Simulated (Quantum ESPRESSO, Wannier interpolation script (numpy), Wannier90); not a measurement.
# Strain and the Hall conductivities of MoP, part 2 of 2

How sensitive is the Hall response of MoP to the lattice?

Quantum ESPRESSO and Wannier90; PBE, plane waves, spinors with spin–orbit coupling; Wannier interpolation.

So far. Step 6 (Berry-phase sums): On the meshes from coarse to fine the spin Hall component z:xy at 300 K reads 260, 255 and 255 (hbar/e) S/cm. The last step changes it by under 1 %, so at the Fermi energy the sum has settled for this model. Step 7 (SCF on spinors, Quantum ESPRESSO): The run, held to time reversal, converged; its Fermi energy lies at 17.32 eV on this program's zero.

### Step 9. Sums over the zone

Level of this step: Wannier interpolation of PBE plane-wave DFT on spinors with spin-orbit coupling, PseudoDojo norm-conserving fully relativistic potentials; rigid bands, intrinsic parts (Wannier interpolation script (numpy)).

The same sums are made on Wannier90's model.

berry.in reads:

```
seed = w
model = wannier90
reduce_mesh = true
fermi_energy = 17.32258
temperature = 300
threads = 4
electrons = 11
meshes = 25 25 25  55 55 55  85 85 85
outer_window = 3.27 50.47
frozen_window = 3.27 20.32
l_leaves_out = 2  # p shells of the metals
broadening = 0.05
plane = -0.0 -0.5 -0.5  0 1 0  0 0 1
plane_points = 61
node_window = 0.2
node_mesh = 14
```

The run is started by

```sh
> python berry.py berry.in
```

Output:

```text
Wannier interpolation of Berry-phase quantities

 bands 54, functions 26, k-points 125 (5 5 5), neighbours 8
 states in the outer window: 50 to 53; frozen: 14 to 16
 subspace: Omega_I = 24.2133 A^2 [...]; least singular value of the projections 1.19e-01; [...]; share on the trial orbitals 0.9531
 total spread 30.8109 A^2
   n      centre (A)                     spread (A^2)
   1    0.2251    0.5826    0.2038     1.3518
   2    0.2230    0.5815   -0.2006     1.3512
   3    0.3261    0.3470   -0.5626     1.3535
   4    0.3123    0.3532    0.5696     1.3570
   5   -0.6740    0.3325    0.4208     1.3380
   6   -0.6846    0.3387   -0.4108     1.3403
[...]
sums are averaged over 24 operations of the point group (12 with time reversal)
 Fermi level of the model for 11 electrons at 300 K: 17.3305 eV (+8 meV from the typed one)
 model ready after 6 s

 anomalous Hall conductivity at the Fermi level (S/cm)
   mesh            T = 0: yz          zx          xy    |  T: yz          zx          xy       seconds   points summed
   25   25   25          0.0         0.0         0.0  |         0.0         0.0         0.0       7.1     15625
   55   55   55          0.0         0.0         0.0  |         0.0         0.0         0.0       4.8     12000
   85   85   85          0.0         0.0         0.0  |         0.0         0.0         0.0      14.2     37125
 mesh 25 25 25: spin Hall z:xy x:yz y:zx     174.5     273.1      24.1; orbital    2143.8    2318.3    2945.3; Nernst   0.000   0.000   0.000
 mesh 55 55 55: spin Hall z:xy x:yz y:zx     152.6     232.7     -13.6; orbital    2138.8    2317.6    2952.5; Nernst   0.000   0.000   0.000
 mesh 85 85 85: spin Hall z:xy x:yz y:zx     156.0     243.9      -8.1; orbital    2130.9    2317.6    2960.8; Nernst   0.000   0.000   0.000
 largest part removed by the averaging on the shifted mesh 25 25 25 (noise of model and mesh): ahc 16, shc 25, ohc 15

 at the Fermi level, T = 300 K: states below 11.000, density of states 0.954 /eV a cell
[...]
plasma energies xx yy zz (eV):    5.147    5.147    5.760
[...]
spin Hall conductivity ((hbar/e) S/cm); rows current, columns field
   x         0.0        0.0        0.0
             0.0        0.0      243.9
             0.0        8.1        0.0
   y         0.0        0.0     -243.9
             0.0        0.0        0.0
            -8.1        0.0        0.0
   z         0.0      156.0        0.0
          -156.0        0.0        0.0
             0.0        0.0        0.0
 orbital (atom-centred) Hall conductivity ((hbar/e) S/cm); rows current, columns field
   x         0.0        0.0        0.0
             0.0        0.0     2317.6
             0.0    -2960.8        0.0
   y         0.0        0.0    -2317.6
             0.0        0.0        0.0
          2960.8        0.0        0.0
   z         0.0     2130.9        0.0
         -2130.9        0.0        0.0
             0.0        0.0        0.0
[...]
curvature map on 61 x 61 points: largest |Omega| x y z (A^2)       81.2      153.7       41.7

 touching points of neighbouring bands within 0.2 eV: 6 found (2 s; the search isn't exhaustive)
    k (fractional)              lower band  E-EF (eV)  Chern number
   0.0020  -0.0013  -0.0001        9       0.099 line or unresolved
  -0.0022   0.0002  -0.1984       13      -0.085 line or unresolved
   0.0000   0.4000   0.0000       11      -0.121 line or unresolved
  -0.4000   0.4000   0.0000       11      -0.121 line or unresolved
   0.4000  -0.4000   0.0000       11      -0.121 line or unresolved
  -0.3418  -0.3196  -0.0001       13       0.133 line or unresolved

 done after 38 s
```

It took 38 s on 4 threads of Arm Neoverse V1, shared host; peak memory 0.37 GiB; 2 min of CPU time.

The model follows the run's bands within 1.5 eV of the Fermi energy to 21 meV r.m.s. and 102 meV at worst, inside the 50 and 400 meV that were set as limits.

On the meshes from coarse to fine the spin Hall component z:xy at 300 K reads 174, 153 and 156 (hbar/e) S/cm. The last step changes it by about 2 %.

### Step 10. The other members

The remaining members follow the same steps, on meshes that follow the cell. Their meshes and the values on the three meshes of the zone sum are listed; a run whose values don't stand shows the reason.

| run | SCF mesh | Wannier mesh | finest sum | spin Hall value on the three meshes |
| --- | --- | --- | --- | --- |
| axial strain -0.030 | 7×7×7 | 5×5×5 | 85×85×85 | 221, 199, 202 |
| axial strain -0.020 | 7×7×7 | 5×5×5 | 85×85×85 | 196, 214, 214 |
| axial strain -0.010 | 7×7×7 | 5×5×4 | 95×95×76 | 259, 246, 249 |
| axial strain +0.010 | 8×8×7 | 5×5×4 | 95×95×76 | 279, 259, 259 |
| axial strain +0.020 | 8×8×7 | 5×5×4 | 95×95×76 | 309, 295, 287 |
| axial strain +0.030 | 8×8×6 | 5×5×4 | 95×95×76 | 307, 284, 288 |
| axial strain +0.040 | 8×8×6 | 5×5×4 | 95×95×76 | 286, 270, 272 |

### Step 11. The runs together

| run | spin Hall conductivity ((hbar/e) S/cm) | miss along the path near the Fermi energy, r.m.s. (eV) |
| --- | --- | --- |
| unstrained | 255 | 0.0158 |
| axial strain -0.040 | 156 | 0.0207 |
| axial strain -0.030 | 202 | 0.0187 |
| axial strain -0.020 | 214 | 0.0178 |
| axial strain -0.010 | 249 | 0.014 |
| axial strain +0.010 | 259 | 0.0162 |
| axial strain +0.020 | 287 | 0.0143 |
| axial strain +0.030 | 288 | 0.014 |
| axial strain +0.040 | 272 | 0.0153 |

The runs together, line x:yz. The spin Hall conductivity, x:yz by shift of the Fermi energy, zero at the neutral filling; values in (hbar/e) S/cm:

| shift of the Fermi energy (eV) | unstrained | axial strain -0.040 | axial strain -0.030 | axial strain -0.020 | axial strain -0.010 | axial strain +0.010 |
| --- | --- | --- | --- | --- | --- | --- |
| -1.4 | -255 | -87.5 | -125 | -150 | -223 | -293 |
| -1.2 | -408 | -187 | -258 | -294 | -355 | -422 |
| -1.0 | -164 | -243 | -306 | -280 | -214 | -130 |
| -0.8 | 246 | 86 | 146 | 192 | 257 | 245 |
| -0.6 | 324 | 250 | 258 | 280 | 315 | 347 |
| -0.4 | 378 | 314 | 326 | 374 | 367 | 369 |
| -0.2 | 297 | 356 | 339 | 337 | 300 | 273 |
| 0.0 | 236 | 244 | 255 | 256 | 246 | 224 |
| 0.2 | 196 | 192 | 200 | 210 | 212 | 197 |
| 0.4 | 186 | 196 | 182 | 172 | 202 | 187 |
| 0.6 | 127 | 208 | 188 | 167 | 143 | 132 |
| 0.8 | 21.9 | 220 | 193 | 132 | 122 | 22.7 |
| 1.0 | -7.2 | 224 | 202 | 104 | 87.3 | -65.3 |
| 1.2 | -52.8 | 273 | 221 | 104 | 56.3 | -124 |
| 1.4 | 9.60 | 337 | 304 | 232 | 170 | -73.0 |

The three components z:xy, x:yz and y:zx, in (ħ/e) S/cm:

```
                run  z:xy  x:yz  y:zx
         unstrained   255   236    91
axial strain -0.040   156   244    -8
axial strain -0.030   202   255    25
axial strain -0.020   214   256    48
axial strain -0.010   249   246    40
axial strain +0.010   259   224    97
axial strain +0.020   287   229   107
axial strain +0.030   288   237    96
axial strain +0.040   272   208   138
```

### Step 12. A law for the trend

If no state crosses the Fermi energy abruptly, the value should move smoothly with the strain ε, and a parabola σ = c0 + c1 ε + c2 ε² should hold the slope and its change. Runs flagged as in doubt, or whose last mesh step exceeds 10 %, are not used. The run “axial strain +0.020” is left out of the fit.

```
     ε  computed ((hbar/e) S/cm)  fit  residual
-0.040                       156  162        -6
-0.030                       202  193         9
-0.020                       214  219        -5
-0.010                       249  240         9
 0.000                       255  256        -1
 0.010                       259  267        -8
 0.040                       272  270         2
```

Least squares gives c0 = 256, c1 = 1345 and c2 = -25070 (hbar/e) S/cm, with an r.m.s. residual of 6.5. At ε = 0.020 the fit gives (256) + (1345) × (0.020) + (-25070) × (0.020)² = 273, and the run left out has 287.

### Step 13. Summary of results

| Property | Result |
| --- | --- |
| spin Hall conductivity z:xy, unstrained | 255 (hbar/e) S/cm |
| spin Hall conductivity z:xy, axial strain -0.040 | 156 (hbar/e) S/cm |
| spin Hall conductivity z:xy, axial strain -0.030 | 202 (hbar/e) S/cm |
| spin Hall conductivity z:xy, axial strain -0.020 | 214 (hbar/e) S/cm |
| spin Hall conductivity z:xy, axial strain -0.010 | 249 (hbar/e) S/cm |
| spin Hall conductivity z:xy, axial strain +0.010 | 259 (hbar/e) S/cm |
| spin Hall conductivity z:xy, axial strain +0.020 | 287 (hbar/e) S/cm |
| spin Hall conductivity z:xy, axial strain +0.030 | 288 (hbar/e) S/cm, in doubt |
| spin Hall conductivity z:xy, axial strain +0.040 | 272 (hbar/e) S/cm |

What this shows: The component that moves most, y:zx, spans -8 to 138 (ħ/e) S/cm over the 9 runs whose values stand, and z:xy spans 156 to 288. Atoms moved with the cell and were not relaxed. The fit misses the run left out by 14 (hbar/e) S/cm, against a spread of 131 over the series. All runs share the errors of the recipe, which such a test can't show. In doubt for axial strain +0.030: the spin Hall value (not converged in the mesh). Axial strain changes the main axis by the stated share at fixed volume. Only the intrinsic part is computed; wherever there are carriers, scattering adds side-jump and skew parts of either sign.

[Logs and program files are shortened in this print: banners, set-up blocks, solver, clock and traceback lines can be left out without a mark of their own.]

[Logs are printed without paths, hosts, clocks, repeated set-up lines and the standing remarks that a program may print on its own settings, such as how far it seeks lower states.]

[Hosts, paths, dates, database ids (printed as entryN), source tags and the programs' standing remarks are cut or masked in the printed files.]

[Where a cell is said to come from a database of computed structures, the database is the Materials Project.]

[Lattice constants of own cells that a recipe calls measured were typed without a cited source.]

[This study's Quantum ESPRESSO runs used version 7.5.]
